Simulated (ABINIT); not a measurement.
# CsPbCl3 (Pm-3m): G0W0 with and without spin-orbit coupling, part 2 of 2

Aim: spinor G0W0 for CsPbCl3 (Pm-3m) beside the scalar-relativistic result.

ABINIT 10.8.3; PBE and many-body steps on it, plane waves. Known limits of the many-body steps: not at the basis limit; screening head approximate; no spin-orbit coupling in some runs; coarse k mesh.

So far. Step 4 (Scalar-relativistic): The gap on the mesh goes from 1.93 eV to 3.18 eV, a correction of +1.25 eV. Step 5 (Empty states on the mesh, 2×2×2 mesh, 404 bands): On this mesh the gap is 0.697 eV.

## Step 7: With spin-orbit coupling

This step: G0W0 on PBE with spin-orbit coupling, plane waves, norm-conserving pseudopotentials.

Input file run.abi:

```
acell 3*1.0 Angstrom
rprim 
  5.605000000000 0.000000000000 0.000000000000
  0.000000000000 5.605000000000 0.000000000000
  0.000000000000 0.000000000000 5.605000000000
ntypat 3
znucl 55 82 17
natom 5
typat 1 2 3 3 3
xred 
  0.000000000000 0.000000000000 0.000000000000
  0.500000000000 0.500000000000 0.500000000000
  0.500000000000 0.500000000000 0.000000000000
  0.000000000000 0.500000000000 0.500000000000
  0.500000000000 0.000000000000 0.500000000000
pp_dirpath "pseudos"
pseudos "Cs.upf, Pb.upf, Cl.upf"
ecut 32
nspinor 2
ngkpt 2 2 2
nshiftk 1
shiftk 0 0 0
kptopt 1
chksymbreak 0
istwfk *1
occopt 1
irdwfk 1
optdriver 4
nband 368
gwcalctyp 0
ecutsigx 32
symsigma 0
nkptgw 2
kptgw 
  0.5000000000 0.5000000000 0.5000000000
  0.0000000000 0.0000000000 0.0000000000
bdgw 
  47 58
  49 58
ecuteps 4.4
irdscr 1
ppmodel 1
indata_prefix "in"
outdata_prefix "out"
tmpdata_prefix "tmp"
```

Launch:

```console
OMP_NUM_THREADS=1 mpirun -n 4 abinit run.abi > log
```

Numbers of over 12 decimals in the logs are rounded to 6 here.

Log:

```text
.Version 10.8.3 of ABINIT. v10.8.2 released Aug 2026.

 Symmetries : space group Pm -3 m (#221); Bravais cP (primitive cubic)
[... echo of the input left out ...]
== DATASET  1 ==================================================================
-   mpi_nproc: 4, omp_nthreads: 1 (-1 if OMP is not activated)

--- !DatasetInfo
iteration_state: {dtset: 1, }
dimensions: {natom: 5, nkpt: 4, mband: 368, nsppol: 1, nspinor: 2, nspden: 1, mpw: 10280, }
cutoff_energies: {ecut:  32.0, pawecutdg:  -1.0, }
electrons: {nelect:   5.20000000E+01, charge:   0.00000000E+00, occopt:   1.00000000E+00, tsmear:   1.00000000E-02, }

 SIGMA: Calculation of the GW corrections

 Based on a program developped by R.W. Godby, V. Olevano, G. Onida, and L. Reining.
 Incorporated in ABINIT by V. Olevano, G.-M. Rignanese, and M. Torrent.
.Using double precision arithmetic ; gwpc =  8

[... cell and pseudopotentials left out ...]
--------------------------------------------------------------------------------

 ==== K-mesh for the wavefunctions ====
 Number of points in the irreducible wedge :     4
[... list of points left out ...]
 Together with 48 symmetry operations and time-reversal symmetry
 yields     8 points in the full Brillouin Zone.

 ==== Q-mesh for screening function ====
 Number of points in the irreducible wedge :     4
[... list of points left out ...]
 Together with 48 symmetry operations and time-reversal symmetry
 yields     8 points in the full Brillouin Zone.

 vcoul_init : cutoff-mode = AUXILIARY_FUNCTION
 q-points for optical limit:   1
     1)      0.000010    0.000020    0.000030
 setmesh: FFT mesh size selected  =    54x   54x   54
          total number of points  =       157464

 Number of electrons calculated from density =   52.0000; Expected =   52.0000
[...]
number of omega for Sigma on real axis              0
 max omega for Sigma on real axis  [eV]           0.00
 zcut for avoiding poles [eV]                     0.10

 EPSILON^-1 parameters (SCR file):
 dimension of the eps^-1 matrix on file            515
 dimension of the eps^-1 matrix used               515
 number of plane-waves for wavefunctions         10251
 number of bands                                   368
 number of q-points in IBZ                           4
 number of frequencies                               2
 number of real frequencies                          1
 number of imag frequencies                          1

 matrix elements of self-energy operator (all in [eV])

 Perturbative Calculation

--- !SelfEnergy_ee
iteration_state: {dtset: 1, }
kpoint     : [   0.500,    0.500,    0.500, ]
spin       : 1
KS_gap     :    0.697
QP_gap     :    1.871
Delta_QP_KS:    1.174
data: !SigmaeeData |
     Band     E0 <VxcDFT>   SigX SigC(E0)      Z dSigC/dE  Sig(E)    E-E0       E
       47   0.580 -14.250 -18.492   3.224   0.765  -0.308 -15.028  -0.778  -0.198
       48   0.580 -14.250 -18.494   3.227   0.765  -0.308 -15.028  -0.777  -0.198
       49   0.580 -14.250 -18.491   3.224   0.765  -0.308 -15.028  -0.777  -0.197
[...]
--- !SelfEnergy_ee
iteration_state: {dtset: 1, }
kpoint     : [   0.000,    0.000,    0.000, ]
spin       : 1
KS_gap     :    5.840
QP_gap     :    6.783
Delta_QP_KS:    0.943
data: !SigmaeeData |
     Band     E0 <VxcDFT>   SigX SigC(E0)      Z dSigC/dE  Sig(E)    E-E0       E
[...]
57   7.062  -6.632  -2.875  -3.344   0.834  -0.199  -6.287   0.345   7.406
       58   7.062  -6.632  -2.875  -3.344   0.834  -0.199  -6.287   0.345   7.406

== END DATASET(S) ==============================================================
================================================================================

 -outvars: echo values of variables after computation  --------
           etotal      0.0000000000E+00
            nband         368
             nkpt           4
          spgroup         221
 [... the other variables as echoed above ...]

 Calculation completed.
```

It took 7.3 min on 4 MPI ranks of Arm Neoverse V1, shared host; peak memory 4.3 GiB.

Numbers from this step:

| Quantity | Value |
| --- | --- |
| G0W0 gap on the points computed | 1.871 eV |
| starting gap on the mesh | 0.6966 eV |
| k of the valence top | 0.5, 0.5, 0.5 |
| k of the conduction bottom | 0.5, 0.5, 0.5 |
| Z at the valence top | 0.784 |
| Z at the conduction bottom | 0.812 |
| least direct G0W0 gap on the computed points | 1.871 eV |

Against G0W0 in ABINIT (2×2×2 mesh, 184 bands, screening to 119.7 eV, Godby-Needs plasmon pole), the gap moves by −1.311 eV.

## Step 8: Side by side

Times are wall times on 4 MPI ranks of Arm Neoverse V1, shared host, good to a factor of about two. A run's time includes the screening step that it read.

```csv
run,mesh,bands,screening cutoff (eV),DFT gap (eV),gap on the mesh (eV),direct (eV),ε∞ used,time
scalar-relativistic,2×2×2,184,119.7,1.932,3.182,3.182,7.40,87 s
with spin-orbit coupling,2×2×2,368,119.7,0.697,1.871,1.871,23.85,11 min
```

## Step 9: Results

```json
{"scalar-relativistic": "3.182 eV", "with spin-orbit coupling": "1.871 eV", "known limits": "not at the basis limit; screening head approximate; no spin-orbit coupling in some runs; coarse k mesh"}
```

With spin-orbit coupling: −1.311 eV against scalar-relativistic, −1.235 eV of it in the start. Bands and cutoff are finite, so the gap is not at the basis limit. The miss can reach some tenths of an eV and take either sign; the mesh is an error of its own. In the G0W0 runs levels were corrected at 2 k points alone, so a gap called «on the mesh» is the least over those, and an edge elsewhere would be missed. The 2×2×2 mesh is coarse for this cell, which bears on the long-range parts of exchange and screening. Where an edge is built on 6p states of lead, bismuth or thallium, scalar-relativistic gaps usually stand too wide, by a few tenths to over one eV. This is the ideal cubic cell; many perovskites, halides above all, are cubic only on average, and local tilts or off-centring can widen the gap. The long-wavelength limit of the screening leaves out the non-local commutator, which shifts ε∞.

[Paths, hosts, dates, memory and timing lines, banners, echoed tables and standing remarks are left out of the program output.]

[Logs are printed without paths, hosts, clocks, repeated set-up lines and the standing remarks that a program may print on its own settings, such as how far it seeks lower states.]

[Runs of the session that timed out or met a known fault of the program may be left out.]

[Hosts, paths, dates, database ids (printed as entryN), source tags and the programs' standing remarks are cut or masked in the printed files.]

[G0W0 gaps are taken among the corrected bands and points alone; a level outside them can change the order at an edge.]

[Where the unnamed code stands beside ABINIT at settings called matched, ABINIT's density can come from a denser mesh and the files from another edition; pairs whose starting gaps differed by over 0.03 eV were left out, so agreement reads better than it is.]
